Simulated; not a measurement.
# V_Si-H in SiO2 (P3_121), charge −3

How does the lattice of SiO2 (P3_121) respond to V_Si-H at charge −3, and which states lie at the filling edge? The model is a cell of 72 host atoms with 1 Si taken out and 1 H put in.

Program: an electronic-structure code. Level of theory: plane-wave PAW DFT, r2SCAN and HSE06; relaxation and single points of a defect supercell at fixed charge in a uniform background. Results are calculated unless marked as measured.

**1. Starting point**

The cell holds 72 atoms: 23 Si, 48 O and 1 H. Its edges and angles: a = 9.842 Å, b = 9.842 Å, c = 10.833 Å, α = 90.0°, β = 90.0°, γ = 120.0°. It derives from SiO2 (space group P3_121). Nearest the centre at fractional (0.266, 0.266, 0.500): H72 at 0.61 Å, O9 at 1.61 Å, O13 at 1.61 Å, O4 at 1.62 Å, O15 at 1.62 Å, Si11 at 3.06 Å, Si2 at 3.06 Å, Si29 at 3.06 Å. The cell carries charge −3.

As a file:

```xyz
72
Lattice="9.8422 0.0000 0.0000 -4.9211 8.5236 0.0000 0.0000 0.0000 10.8331" Properties=species:S:1:pos:R:3 pbc="T T T"
Si    1.3066    2.2631    0.0000
Si   -1.1539    1.9987    3.6110
Si    2.3079    0.0000    1.8055
O     0.3072    1.7610    4.2497
O     0.7818    3.6474    0.6387
O    -1.0891    3.1152    2.4442
O     1.3715    1.1466    1.1668
O     3.2424    0.6144    2.9723
O     2.7678    2.5008    4.7778
Si   -1.1539    1.9987    9.0276
Si    2.3079    0.0000    7.2220
O     0.3072    1.7610    9.6663
O     0.7818    3.6474    6.0552
O    -1.0891    3.1152    7.8608
O     1.3715    1.1466    6.5833
O     3.2424    0.6144    8.3889
O     2.7678    2.5008   10.1944
Si   -1.1539    6.5249    0.0000
Si   -3.6145    6.2605    3.6110
Si   -0.1527    4.2618    1.8055
O    -2.1533    6.0228    4.2497
O    -1.6787    7.9092    0.6387
O    -3.5496    7.3770    2.4442
O    -1.0891    5.4084    1.1668
O     0.7818    4.8762    2.9723
O     0.3072    6.7626    4.7778
Si   -1.1539    6.5249    5.4165
Si   -3.6145    6.2605    9.0276
Si   -0.1527    4.2618    7.2220
O    -2.1533    6.0228    9.6663
O    -1.6787    7.9092    6.0552
O    -3.5496    7.3770    7.8608
O    -1.0891    5.4084    6.5833
O     0.7818    4.8762    8.3889
O     0.3072    6.7626   10.1944
Si    6.2277    2.2631    0.0000
Si    3.7672    1.9987    3.6110
Si    7.2290    0.0000    1.8055
O     5.2283    1.7610    4.2497
O     5.7029    3.6474    0.6387
O     3.8320    3.1152    2.4442
O     6.2926    1.1466    1.1668
O     8.1635    0.6144    2.9723
O     7.6889    2.5008    4.7778
Si    6.2277    2.2631    5.4165
Si    3.7672    1.9987    9.0276
Si    7.2290    0.0000    7.2220
O     5.2283    1.7610    9.6663
O     5.7029    3.6474    6.0552
O     3.8320    3.1152    7.8608
O     6.2926    1.1466    6.5833
O     8.1635    0.6144    8.3889
O     7.6889    2.5008   10.1944
Si    3.7672    6.5249    0.0000
Si    1.3066    6.2605    3.6110
Si    4.7684    4.2618    1.8055
O     2.7678    6.0228    4.2497
O     3.2424    7.9092    0.6387
O     1.3715    7.3770    2.4442
O     3.8320    5.4084    1.1668
O     5.7029    4.8762    2.9723
O     5.2283    6.7626    4.7778
Si    3.7672    6.5249    5.4165
Si    1.3066    6.2605    9.0276
Si    4.7684    4.2618    7.2220
O     2.7678    6.0228    9.6663
O     3.2424    7.9092    6.0552
O     1.3715    7.3770    7.8608
O     3.8320    5.4084    6.5833
O     5.7029    4.8762    8.3889
O     5.2283    6.7626   10.1944
H     1.8617    2.3532    5.1734
```

Screening for the image-charge correction: ε∞ = (2.49, 2.49, 2.52), ε0 = (4.64, 4.64, 4.86), computed on the host (DFPT, PBEsol, on the r2SCAN cell), and a cell off the functional's own equilibrium shifts the ionic part.

The cell's shortest repeat is 9.8 Å.

The total moment is held at 2 μB.

**2. Relaxing the atoms, r2SCAN**

Each atom starts 0.05 Å or so off its site in a random direction. Forces are taken at one point at (¼, ¼, ¼). The cell holds 3 electrons more than the neutral one, with a uniform background that keeps it neutral on the whole. The moment is locked at 2 μB to get this spin state; other moments, where tried, are runs of their own.

qm3_M2.relax/input.yaml

```yaml
crystal:
  lattice:
    - [4.92110207, 0.0, 0.0]
    - [-2.46055103, 4.2617994, 0.0]
    - [0.0, 0.0, 5.41653476]
  atoms:
    - { symbol: Si, position: [0.531029, 0.531029, 0.0] }
    - { symbol: Si, position: [0.0, 0.468971, 0.666667] }
    - { symbol: Si, position: [0.468971, 0.0, 0.333333] }
    - { symbol: O, position: [0.269038, 0.413213, 0.784584] }
    - { symbol: O, position: [0.586787, 0.855825, 0.117918] }
    - { symbol: O, position: [0.144175, 0.730962, 0.451251] }
    - { symbol: O, position: [0.413213, 0.269038, 0.215416] }
    - { symbol: O, position: [0.730962, 0.144175, 0.548749] }
    - { symbol: O, position: [0.855825, 0.586787, 0.882082] }
  supercell: [2, 2, 2]
  defects:
    - { vacancy: 9 }
    - { interstitial: { symbol: H, position: [0.327192, 0.276084, 0.477557] } }
total_charge: -3
basis:
  ecutwfc: 500
  xc_grid: 2
hamiltonian:
  xc: r2scan
  pseudopotentials: { kind: paw, paw: { folder: soft_1 } }
kpoints:
  mp_grid: { grid: [1, 1, 1], shift: [0.25, 0.25, 0.25] }
magnetization:
  spin_polarized: true
  initial_magnetization: 2
  spin_locking: { lock_magnetization: hard }
scf:
  occupations: { method: fixed }
  max_iter: 80
output:
  forces: true
  charged_corrections:
    epsilon: [2.49, 2.49, 2.52]
    static_epsilon: [4.64, 4.64, 4.86]
    defect_position: [0.265514, 0.265514, 0.5]
relax:
  f_tol: 0.02
  max_steps: 60
  random_displacement: { amplitude: 0.05, seed: 6446 }
checkpoint:
  write: "../qm3_M2.relax.run"
  compress: false
  write_wavefunctions: true
  write_every: 100000
```

The run is started by

```
dft run input.yaml --threads 4 --pin off --max-ram 14131MiB --backend cpu --events-out ev --progress --plain --runs-dir out
```

Numbers of over 12 decimals in the logs are rounded to 6 here.

Log:

```text
[... repeated set-up lines and file paths are left out, and long positions are rounded to six places ...]
Warning: This run holds its total moment fixed (magnetization.spin_locking.lock_magnetization: hard) and mixes its density by anderson or broyden (scf.mixing.algorithm, typed or taken by auto). [...]
Engine: dft, aarch64-unknown-linux-gnu
Pseudopotentials: kind: paw
Pseudopotential: Si, paw, valence charge 4, recommended cutoff 500 eV (meta_gga), soft_1/Si.paw
Pseudopotential: O, paw, valence charge 6, recommended cutoff 500 eV (meta_gga), soft_1/O.paw
Pseudopotential: H, paw, valence charge 1, recommended cutoff 500 eV (meta_gga), soft_1/H.paw
Functional definition: r2SCAN
  parameter k0 = 0.174
  parameter k1 = 0.065
  parameter a1 = 4.9479
  exchange = r2scan_x(k0 = k0, k1 = k1, a1 = a1)
  correlation = r2scan_c
Crystal: 72 atoms, lattice volume = 908.797 Å³
Basis set: ecut = 500 eV, 23025 PW (Γ), exchange–correlation on 144×144×160 points (8 copies of the dense FFT grid, shifted against one another)
Bands: 265, of which v1, the nominal top of the filled ones, is band 192 counted from 1 (191 counted from 0)
Symmetry: 1 space group operations
k-points: 1
Non-local potential: Si, projectors of the file, l = 0: 2, l = 1: 2, l = 2: 1
Non-local potential: O, projectors of the file, l = 0: 2, l = 1: 2, l = 2: 1
Non-local potential: H, projectors of the file, l = 0: 2, l = 1: 1
PAW form: soft (Blöchl's): semilocal exchange-correlation on the pseudo side does not see the compensation charge
PAW frozen core: Si, regenerated for the run's functional (the file was generated under x = pbe(κ = 0.804, μ = 0.219515), c = pbe(β = 0.066725))
PAW frozen core: O, regenerated for the run's functional (the file was generated under x = pbe(κ = 0.804, μ = 0.219515), c = pbe(β = 0.066725))
PAW one-centre angular grid: Si, 302 points (default); XC on 160 Gauss nodes
PAW one-centre angular grid: O, 302 points (default); XC on 160 Gauss nodes
PAW one-centre angular grid: H, 302 points (default); XC on 160 Gauss nodes
Initial density: superposition of atomic densities (chi_scale 0.1, normalization cell, long waves kept (reshape's long-wave potential 0.26 eV rms))
Starting moments: Σ|m| = 2 μB on 72 of 72 sites
Initial wavefunctions: pseudopotential atomic-orbital guess
Functional: x = r2scan, c = r2scan; τ floored in thin density (d = 2e-4 eV/Å³)
SCF iter   1: F=—  HF=-42085.463934 eV  |F-HF|=—  |Δ(HF+E_count)|=         —  Δρ=6.03e-2 (↑5.81e-2 ↓6.03e-2)  dr2=1.16e2  dr2_τ=3.78e0  dr2_m=6.90e-1  M=2.000 μB ∫|m|=2.007 μB  β_m=1.20  ethr=3.10e-3  ⟨swp⟩=5.0  Hψ=1730  notcnv=0  defer=140
preconditioner: auto → Resta (q_TF=auto, 2.363 Å⁻¹)  ε∞=3.0  [insulator: Δε(μ)=0.045 eV  Ē_g=14.923 eV  n_scr=212 (ndim 8)  ℏωp=20.9 eV  f_vac=0.008  ε∞_Penn≈3.0]
spin=Collinear: Resta preconditioning applied to the charge; magnetization (m = ρ↑ − ρ↓) channel mixes plain (no charge-response kernel on spin).
SCF iter   2: F=—  HF=-42066.314157 eV  |F-HF|=—  |Δ(HF+E_count)|=    1.91e1  Δρ=3.04e-2 (↑3.04e-2 ↓3.03e-2)  dr2=3.18e1  dr2_τ=3.51e-1  dr2_m=4.46e-3  M=2.000 μB ∫|m|=2.099 μB  β_m=1.20  ethr=3.10e-3  ⟨swp⟩=3.0  Hψ=945  notcnv=0  defer=141  κ⁻¹=1.0e0(r=1)
SCF iter   3: F=—  HF=-42065.295537 eV  |F-HF|=—  |Δ(HF+E_count)|=    1.02e0  Δρ=2.80e-2 (↑1.59e-2 ↓2.80e-2)  dr2=1.09e1  dr2_τ=2.18e-1  dr2_m=1.10e0  M=2.000 μB ∫|m|=2.229 μB  β_m=1.20  ethr=3.10e-3  ⟨swp⟩=3.0  Hψ=910  notcnv=0  defer=141  κ⁻¹=1.5e-1(r=2)
SCF iter   4: F=—  HF=-42065.458709 eV  |F-HF|=—  |Δ(HF+E_count)|=   1.63e-1  Δρ=1.89e-2 (↑1.38e-2 ↓1.89e-2)  dr2=6.78e0  dr2_τ=8.91e-2  dr2_m=2.11e-1  M=2.000 μB ∫|m|=2.182 μB  β_m=1.20  ethr=2.83e-3  ⟨swp⟩=2.0  Hψ=840  notcnv=0  defer=137  κ⁻¹=1.3e-2(r=3)
SCF iter   5: F=—  HF=-42065.940479 eV  |F-HF|=—  |Δ(HF+E_count)|=   4.82e-1  Δρ=2.29e-2 (↑8.00e-3 ↓2.29e-2)  dr2=6.14e0  dr2_τ=1.47e-1  dr2_m=9.68e-1  M=2.000 μB ∫|m|=2.231 μB  β_m=1.20  ethr=1.77e-3  ⟨swp⟩=3.0  Hψ=779  notcnv=0  defer=141  κ⁻¹=4.2e-3(r=4)
SCF iter   6: F=—  HF=-42065.813500 eV  |F-HF|=—  |Δ(HF+E_count)|=   1.27e-1  Δρ=1.48e-2 (↑5.92e-3 ↓1.48e-2)  dr2=2.80e0  dr2_τ=5.21e-2  dr2_m=3.59e-1  M=2.000 μB ∫|m|=2.188 μB  β_m=1.20  ethr=1.60e-3  ⟨swp⟩=2.0  Hψ=838  notcnv=0  defer=141  κ⁻¹=4.0e-3(r=5)
SCF iter   7: F=—  HF=-42065.717774 eV  |F-HF|=—  |Δ(HF+E_count)|=   9.57e-2  Δρ=9.04e-3 (↑4.54e-3 ↓9.04e-3)  dr2=1.31e0  dr2_τ=1.65e-2  dr2_m=1.06e-1  M=2.000 μB ∫|m|=2.163 μB  β_m=1.20  ethr=7.29e-4  ⟨swp⟩=2.0  Hψ=766  notcnv=0  defer=142  κ⁻¹=7.7e-4(r=6)
SCF iter   8: F=—  HF=-42065.782017 eV  |F-HF|=—  |Δ(HF+E_count)|=   6.42e-2  Δρ=1.77e-2 (↑3.29e-3 ↓1.77e-2)  dr2=3.83e0  dr2_τ=7.25e-2  dr2_m=6.71e-1  M=2.000 μB ∫|m|=2.194 μB  β_m=1.20  ethr=3.40e-4  ⟨swp⟩=2.0  Hψ=768  notcnv=0  defer=142  κ⁻¹=5.0e-4(r=7)
SCF iter   9: F=—  HF=-42065.758560 eV  |F-HF|=—  |Δ(HF+E_count)|=   2.35e-2  Δρ=3.57e-3 (↑1.31e-3 ↓3.57e-3)  dr2=8.07e-2  dr2_τ=1.18e-3  dr2_m=1.98e-2  M=2.000 μB ∫|m|=2.120 μB  β_m=1.20  ethr=3.40e-4  ⟨swp⟩=2.0  Hψ=767  notcnv=0  defer=142  κ⁻¹=4.3e-4(r=8)
SCF iter  10: F=—  HF=-42065.782690 eV  |F-HF|=—  |Δ(HF+E_count)|=   2.41e-2  Δρ=4.45e-3 (↑1.33e-3 ↓4.45e-3)  dr2=1.76e-1  dr2_τ=2.71e-3  dr2_m=3.19e-2  M=2.000 μB ∫|m|=2.131 μB  β_m=1.20  ethr=2.10e-5  ⟨swp⟩=2.5  Hψ=769  notcnv=0  defer=142  κ⁻¹=1.3e-4(r=8)
SCF iter  11: F=—  HF=-42065.799311 eV  |F-HF|=—  |Δ(HF+E_count)|=   1.66e-2  Δρ=2.59e-3 (↑1.21e-3 ↓2.59e-3)  dr2=6.27e-2  dr2_τ=7.20e-4  dr2_m=5.92e-3  M=2.000 μB ∫|m|=2.129 μB  β_m=1.20  ethr=2.10e-5  ⟨swp⟩=2.5  Hψ=692  notcnv=0  defer=142  κ⁻¹=7.3e-5(r=8)
SCF iter  12: F=—  HF=-42065.815556 eV  |F-HF|=—  |Δ(HF+E_count)|=   1.62e-2  Δρ=3.49e-3 (↑5.99e-4 ↓3.49e-3)  dr2=1.42e-1  dr2_τ=2.07e-3  dr2_m=2.58e-2  M=2.000 μB ∫|m|=2.128 μB  β_m=1.20  ethr=1.63e-5  ⟨swp⟩=3.0  Hψ=702  notcnv=0  defer=142  κ⁻¹=5.7e-5(r=8)
SCF iter  13: F=—  HF=-42065.825724 eV  |F-HF|=—  |Δ(HF+E_count)|=   1.02e-2  Δρ=4.22e-3 (↑5.17e-4 ↓4.22e-3)  dr2=2.37e-1  dr2_τ=3.50e-3  dr2_m=3.60e-2  M=2.000 μB ∫|m|=2.130 μB  β_m=1.20  ethr=1.63e-5  ⟨swp⟩=2.5  Hψ=840  notcnv=0  defer=142  κ⁻¹=5.1e-5(r=8)
SCF iter  14: F=—  HF=-42065.827642 eV  |F-HF|=—  |Δ(HF+E_count)|=   1.92e-3  Δρ=4.38e-3 (↑5.77e-4 ↓4.38e-3)  dr2=2.65e-1  dr2_τ=3.94e-3  dr2_m=3.85e-2  M=2.000 μB ∫|m|=2.132 μB  β_m=1.20  ethr=1.63e-5  ⟨swp⟩=2.0  Hψ=395  notcnv=0  defer=137  κ⁻¹=6.2e-6(r=8)
SCF iter  15: F=—  HF=-42065.828676 eV  |F-HF|=—  |Δ(HF+E_count)|=   1.03e-3  Δρ=4.58e-3 (↑5.79e-4 ↓4.58e-3)  dr2=2.90e-1  dr2_τ=4.32e-3  dr2_m=4.22e-2  M=2.000 μB ∫|m|=2.133 μB  β_m=1.20  ethr=1.63e-5  ⟨swp⟩=1.0  Hψ=393  notcnv=0  defer=137  κ⁻¹=8.7e-7(r=8)
[...]
relax step  12: F+E_penalty+E_count = -42069.81955268 eV  Δ(F+E_penalty+E_count) = -3.333e-3 eV  max|allowed force component| = 9.707e-2 eV/Å  Δτ_max = 0.0135 Å  (11 SCF iters, accepted)
relax step  13: F+E_penalty+E_count = -42069.82027879 eV  Δ(F+E_penalty+E_count) = -7.261e-4 eV  max|allowed force component| = 1.876e-2 eV/Å  Δτ_max = 0.0135 Å  (8 SCF iters, dr2 threshold 1.92e-6 eV, accepted)
iter 1 solved again at ethr=2.37e-10 eV; its pass at ethr=3.10e-3 eV (dr2=9.11e-7 eV) is discarded
SCF iter   1: F=—  HF=-42069.820278 eV  |F-HF|=—  |Δ(HF+E_count)|=         —  Δρ=6.38e-6 (↑6.37e-6 ↓6.38e-6)  dr2=9.12e-7  dr2_τ=2.25e-8  dr2_m=4.19e-8  M=2.000 μB ∫|m|=2.101 μB  β_m=1.20  ethr=2.37e-10  ⟨swp⟩=1.0  Hψ=1206  notcnv=0  defer=136
SCF iter   2: F=—  HF=-42069.820279 eV  |F-HF|=—  |Δ(HF+E_count)|=   3.08e-7  Δρ=4.03e-6 (↑4.03e-6 ↓4.00e-6)  dr2=4.21e-7  dr2_τ=8.85e-9  dr2_m=3.23e-9  M=2.000 μB ∫|m|=2.101 μB  β_m=1.20  ethr=2.37e-10  ⟨swp⟩=2.0  Hψ=688  notcnv=0  defer=136  κ⁻¹=1.0e0(r=1)
SCF iter   3: F=—  HF=-42069.820279 eV  |F-HF|=—  |Δ(HF+E_count)|=   3.45e-7  Δρ=2.85e-6 (↑2.32e-6 ↓2.85e-6)  dr2=2.17e-7  dr2_τ=3.11e-9  dr2_m=3.95e-9  M=2.000 μB ∫|m|=2.101 μB  β_m=1.20  ethr=1.10e-10  ⟨swp⟩=2.0  Hψ=688  notcnv=0  defer=136  κ⁻¹=9.2e-2(r=2)
SCF iter   4: F=-42069.820279 eV  HF=-42069.820279 eV  |F-HF|=1.04e-7  |Δ(HF+E_count)|=   9.75e-8  Δρ=1.73e-6 (↑1.73e-6 ↓1.69e-6)  dr2=9.34e-8  dr2_τ=1.66e-9  dr2_m=1.65e-9  M=2.000 μB ∫|m|=2.101 μB  ethr=2.60e-11  ⟨swp⟩=2.0  Hψ=1396  notcnv=0
SCF 14 converged in 4 iterations: F = -42069.820279 eV  dr2 = 9.34e-8
relax step  14: F+E_penalty+E_count = -42069.82027906 eV  Δ(F+E_penalty+E_count) = -2.778e-7 eV  max|allowed force component| = 1.857e-2 eV/Å  Δτ_max = 0.0000 Å  (4 SCF iters, accepted)
NSCF: frozen V_eff on 1 k-points
the band table was solved once a step of the walk had ended and its energy, with any forces and stress, was formed, with the checks that follow a solve (2838 applications of the Hamiltonian). They found nothing against the state; [...]
iter 1 solved again at ethr=2.43e-11 eV; its pass at ethr=3.10e-3 eV (dr2=9.33e-8 eV) is discarded
SCF iter   1: F=—  HF=-42069.820279 eV  |F-HF|=—  |Δ(HF+E_count)|=         —  Δρ=1.73e-6 (↑1.73e-6 ↓1.69e-6)  dr2=9.34e-8  dr2_τ=1.66e-9  dr2_m=1.65e-9  M=2.000 μB ∫|m|=2.101 μB  β_m=1.20  ethr=2.43e-11  ⟨swp⟩=1.0  Hψ=1472  notcnv=0
SCF iter   2: F=—  HF=-42069.820279 eV  |F-HF|=—  |Δ(HF+E_count)|=   4.98e-8  Δρ=1.96e-6 (↑1.29e-6 ↓1.96e-6)  dr2=7.89e-8  dr2_τ=1.36e-9  dr2_m=4.51e-9  M=2.000 μB ∫|m|=2.101 μB  β_m=1.20  ethr=2.43e-11  ⟨swp⟩=3.0  Hψ=1211  notcnv=0  κ⁻¹=1.0e0(r=1)
SCF iter   3: F=-42069.820279 eV  HF=-42069.820279 eV  |F-HF|=3.62e-8  |Δ(HF+E_count)|=   1.94e-8  Δρ=1.55e-6 (↑1.12e-6 ↓1.55e-6)  dr2=6.28e-8  dr2_τ=7.23e-10  dr2_m=1.48e-9  M=2.000 μB ∫|m|=2.101 μB  ethr=2.05e-11  ⟨swp⟩=3.0  Hψ=1211  notcnv=0
SCF 15 converged in 3 iterations: F = -42069.820279 eV  dr2 = 6.28e-8
NSCF: frozen V_eff on 1 k-points
the band table was solved once a step of the walk had ended and its energy, with any forces and stress, was formed, with the checks that follow a solve (1828 applications of the Hamiltonian). They found nothing against the state; [...]
SCF converged after 3 iterations
Stability not checked: this state was not tested for a lower state beside it, because the mixer in use, unlike msr1, does not test its closes by its own steps (another_mixer; see scf.mixing.algorithm and scf.lower_state_search)
Magnetization: 2.0000 μB (193.0000 up, 191.0000 down)
Absolute magnetization: 2.1008 μB (∫|ρ↑−ρ↓|, with the PAW one-centre terms)
Spin contamination: 0.0071 ħ² per cell (⟨S²⟩ above its minimum at these occupations)
Per-site moments (μB) at R_I (Å): [(0.00179306, 0.664662), (0.0013896, 0.655438), (0.00187367, 0.663317), [... 69 left out ...]
Free energy (F): -42069.820279 eV
Harris-Foulkes:  -42069.820279 eV  (|F-HF|=3.62e-8)
Internal energy: -42069.820279 eV  (E = F + TS)
E sigma→0 (E₀):  -42069.820279 eV
Fermi energy:    6.764255 (↑ 9.037607, ↓ 3.689181) eV
--- Per-component energies (eV) ---
  E_band       = -1965.452652
  E_kinetic    = 9389.464814
  E_local      = -23348.808713  (includes V_loc(G=0)·N_el)
  E_nonlocal   = 2976.645813
  E_hartree    = 8553.802433
  E_xc         = -4698.426877
  E_vxc        = -6214.496526  (∫ρ·V_xc dr)
  E_paw        = -19883.946960  (= ΣΔE_a)
  E_vpaw       = -2265.340590  (= ΣTr[D̂ρ^β])
  E_aug_tail   = 0.013515  (compensation charges beyond the density's cutoff)
  E_vtau       = 389.464144  (kinetic-family band-sum trace: ∫τ·v_τ [+ j·A + Jᵃ·Aᵃ] dr)
  E_ewald      = -15055.273168
  E_core_change = -3.291135  (= ΣΔE_core)
  E_smearing   = -0.000000  (= −TS)
  E_closure    = -0.000000  (closes the sum)
  E_deformation_potential = -34.823560  (in the stress; not in F)
  Σ components = -42069.820279   (vs F -42069.820279, Δ=0.00e0)
--- Forces (eV/Å), atoms counted from 1 ---
  atom   1  Si     0.00101635     0.00087208    -0.00088470
  atom   2  Si     0.00638154    -0.00886115     0.00353021
  [... 1 atom left out ...]
  atom   4  O     -0.00157936     0.00412533     0.00034508
  [... 4 atoms left out ...]
  atom   9  O     -0.01676200     0.00587112     0.00414855
  [... 1 atom left out ...]
  atom  11  Si    -0.01340438    -0.00698752     0.00257524
  [... 1 atom left out ...]
  atom  13  O      0.00171019     0.00220429    -0.00427619
  [... 1 atom left out ...]
  atom  15  O      0.00041584    -0.00165185    -0.00424555
  [... 13 atoms left out ...]
  atom  29  Si     0.00792352    -0.00107955    -0.00467766
  [... 7 atoms left out ...]
  atom  37  Si     0.01182281     0.00159145    -0.01854267
  [... 6 atoms left out ...]
  atom  44  O     -0.00510706    -0.00138835     0.00209572
  [... 27 atoms left out ...]
  atom  72  H      0.00370052    -0.00542570     0.01383707
  max |Σ_I F_I| component: 1.36e-3 eV/Å
--- Charged-cell corrections in eV (Makov–Payne, q = -3.000 e, ε = [4.640, 4.640, 4.860]) ---
  F (periodic)     = -42069.820279  (uncorrected; the corrections below are reported, never added to it)
  E_corr1          = +4.031771  (monopole, q²α_M/2ε̄L, of the cell on which ε is isotropic)
  F Makov-Payne    = -42065.788509  (F + E_corr1; no measured alignment; for a localised charge, not one spread in a band: unchecked)
  no potential alignment in this run, which stands beside a crystal: run the host's input off dft write-host-input, and read the two finished runs by dft place-levels (neither reads a slab, a wire or a sheet, whose cell leaves a vacuum)
--- Band table (eV) ---
  k-point 0 ↑: bands = ["-18.5621", "-18.3995", "-18.3930", "-18.3354", [... 257 left out ...] "14.6922", "14.7338", "14.7714", "14.8070"]
  k-point 0 ↓: bands = ["-18.5436", "-18.3810", "-18.3755", "-18.3169", [... 257 left out ...] "14.7605", "14.8010", "14.8310", "14.8735"]
--- Relaxed structure (14 steps of the walk, 13 accepted, 0 SCFs on fresh bases) ---
  F+E_penalty+E_count = -42069.82027906 eV   max|allowed force component| = 1.857e-2 eV/Å
  atoms:
    - { symbol: Si, position: [0.260899, 0.261104, -0.000724] }
    - { symbol: Si, position: [0.007870, 0.216861, 0.345430] }
    [... 1 atom left out ...]
    - { symbol: O, position: [0.130281, 0.165767, 0.388179] }
    [... 4 atoms left out ...]
    - { symbol: O, position: [0.463700, 0.319985, 0.460213] }
    [... 1 atom left out ...]
    - { symbol: Si, position: [0.218063, 0.005166, 0.655265] }
    [... 1 atom left out ...]
    - { symbol: O, position: [0.323786, 0.464587, 0.539265] }
    [... 1 atom left out ...]
    - { symbol: O, position: [0.168712, 0.128671, 0.611459] }
    [... 13 atoms left out ...]
    - { symbol: Si, position: [0.250630, 0.503160, 0.650920] }
    [... 7 atoms left out ...]
    - { symbol: Si, position: [0.502646, 0.247961, 0.344751] }
    [... 6 atoms left out ...]
    - { symbol: O, position: [0.931268, 0.279704, 0.449032] }
    [... 27 atoms left out ...]
    - { symbol: H, position: [0.391936, 0.363065, 0.485170] }
```

Elapsed: 14 min, on 4 threads of Arm Neoverse V2, shared host; peak memory 3.6 GiB.

Step by step:

| step | energy less that of the first step (eV) | largest force component (eV/Å) |
| --- | --- | --- |
| 1 | 0.0000 | 4.2260 |
| 2 | -2.1813 | 2.6410 |
| 3 | -3.6641 | 0.5560 |
| 4 | -3.8131 | 0.4093 |
| 5 | -3.9019 | 0.3265 |
| 6 | -3.9328 | 0.4319 |
| 7 | -3.9595 | 0.1949 |
| 8 | -3.9777 | 0.1464 |
| 9 | -3.9899 | 0.2256 |
| 10 | -3.9929 | 0.2150 |
| 11 | -3.9926 | 0.1973 |
| 12 | -3.9963 | 0.0971 |
| 13 | -3.9970 | 0.0188 |
| 14 | -3.9970 | 0.0186 |

Relaxation step 11 was tried and not accepted.

The atoms that moved most (Å, from the sites as typed, ahead of the random displacement, the mean shift of all atoms taken out):

| atom | dx | dy | dz | length |
| --- | --- | --- | --- | --- |
| H72 | 0.207 | 0.743 | 0.078 | 0.775 |
| O13 | 0.116 | 0.314 | -0.218 | 0.399 |
| O4 | 0.157 | -0.347 | -0.049 | 0.384 |
| O9 | 0.219 | 0.228 | 0.203 | 0.376 |
| O15 | -0.347 | -0.048 | 0.036 | 0.352 |
| Si2 | 0.162 | -0.149 | 0.127 | 0.254 |
| Si11 | -0.190 | 0.045 | -0.128 | 0.233 |
| Si29 | 0.141 | 0.028 | -0.175 | 0.226 |

The largest force component ends at 0.0186 eV/Å, within the tolerance of 0.02 eV/Å. The energy fell by 4.00 eV, counted from the randomly displaced start.

Neighbours of the ideal centre at the end:

| atom | distance (Å) |
| --- | --- |
| H72 | 1.141 |
| O4 | 1.702 |
| O15 | 1.702 |
| O13 | 1.796 |
| O9 | 1.798 |
| Si2 | 2.872 |
| Si11 | 2.901 |
| Si29 | 2.917 |
| Si37 | 2.951 |

Neighbours of the added atoms: H72: O9 1.03, O13 1.57, Si37 2.45 Å.

(Continued in part 2 of 3.)

[Logs are printed without paths, hosts, clocks, repeated set-up lines and the standing remarks that a program may print on its own settings, such as how far it seeks lower states.]

[Hosts, paths, dates, database ids (printed as entryN), source tags and the programs' standing remarks are cut or masked in the printed files.]

[A defect's name tells the site on which it was built; relaxed atoms can leave that site.]

[For some hosts the program warned that the k-mesh of the response run may be too coarse for force constants and the static dielectric constant; such warnings are not shown here.]
